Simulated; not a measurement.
## LaGaO3, mode at q = (0, -0.5, -0.5) of 175.0i cm⁻¹, pattern of space group no. 127: energy from the parent against largest atomic shift, fitted and tested on a withheld row

System: LaGaO3, mode at q = (0, -0.5, -0.5) of 175.0i cm⁻¹, pattern of space group no. 127, 2 La, 2 Ga and 6 O in the cell. Cell as run: a = 3.865, b = 5.466, c = 5.466 Å, angles 90.0, 90.0, 90.0°, 10 atoms. From the study “LaGaO3 (Pm-3m): following an unstable mode”.

Method: DFT PBEsol, scalar-relativistic, plane waves, PAW; PAW set soft_1. Settings shared by all rows: cutoff 420 eV. Each path keeps the symmetry of its pattern, so a lower phase may lie along a pattern not tried. Spin-orbit coupling is left out, which can matter for the heavy elements here.

Results; the value marked ? is withheld:

```
largest atomic shift (Å)  energy from the parent (meV/atom)
                       0                               0.00
                    0.04                                  ?
                    0.08                              -2.24
                    0.14                              -6.40
                    0.22                             -13.53
                    0.32                             -20.49
                    0.45                             -14.22
                     0.6                              40.48
```

Choose a law, fit it, and give the withheld energy from the parent (largest atomic shift = 0.04 Å).

**Law.** Measured from the parent, where it is zero, the energy is expanded in even powers of the amplitude, as for a mode whose two signs are alike. In symbols, E = c2 u² + c4 u⁴ + c6 u⁶, with energy from the parent in meV/atom.

**Fit.** Least squares on 6 rows gives c2 = -348.871, c4 = 1500.59 and c6 = -608.894.

```
largest atomic shift (Å)  computed      fit  computed − fit
                    0.08     -2.24   -2.171          -0.069
                    0.14     -6.40   -6.266          -0.134
                    0.22    -13.53  -13.439          -0.091
                    0.32    -20.49  -20.643           0.153
                    0.45    -14.22  -14.169          -0.051
                     0.6     40.48   40.474           0.006
```

The quadratic term is negative, so the parent is unstable along this mode; the fit's minimum lies at u = 0.355 Å, 21.4 meV/atom down.

**Prediction.** At largest atomic shift = 0.04 Å the law predicts -0.554 meV/atom. The computed value is -0.57 meV/atom, 0.016 below the prediction. The row lies between zero, where the law vanishes, and the first fitted row, so this is an interpolation. The miss is smaller than the rms residual of the fit, 0.098.

Wall times in the study that this comes from, which may hold more runs than are used here (PBEsol, LaGaO3, cutoff 420 eV), all on 4 threads of Arm Neoverse V1, shared host:

| run | atoms | k-mesh | q-mesh | runs | wall time |
| --- | --- | --- | --- | --- | --- |
| SCF | 5 | 6×6×6 | – | 1 | 1.9 s |
| cell relaxation | 5 | 6×6×6 | – | 1 | 4.7 s |
| cell relaxation | 5 | 8×8×8 | – | 1 | 2.7 s |
| DFPT phonons and Raman tensors | 5 | 8×8×8 | – | 1 | 2.5 min |
| DFPT phonons | 5 | 8×8×8 | 4×4×4 | 3 | 13 to 15 min each |
| SCF | 5 | 8×8×8 | – | 2 | 1.2 to 1.3 s each |
| SCF | 10 | 6×6×6 | – | 24 | 2.4 to 7.4 s each |
| cell relaxation | 10 | 6×6×6 | – | 6 | 8.9 to 56 s each |
| DFPT phonons | 10 | 6×6×6 | – | 3 | 5.8 to 10 min each |
| SCF | 10 | 6×4×4 | – | 8 | 3.3 to 3.9 s each |

[Logs are printed without paths, hosts, clocks, repeated set-up lines and the standing remarks that a program may print on its own settings, such as how far it seeks lower states.]

[Hosts, paths, dates, database ids (printed as entryN), source tags and the programs' standing remarks are cut or masked in the printed files.]
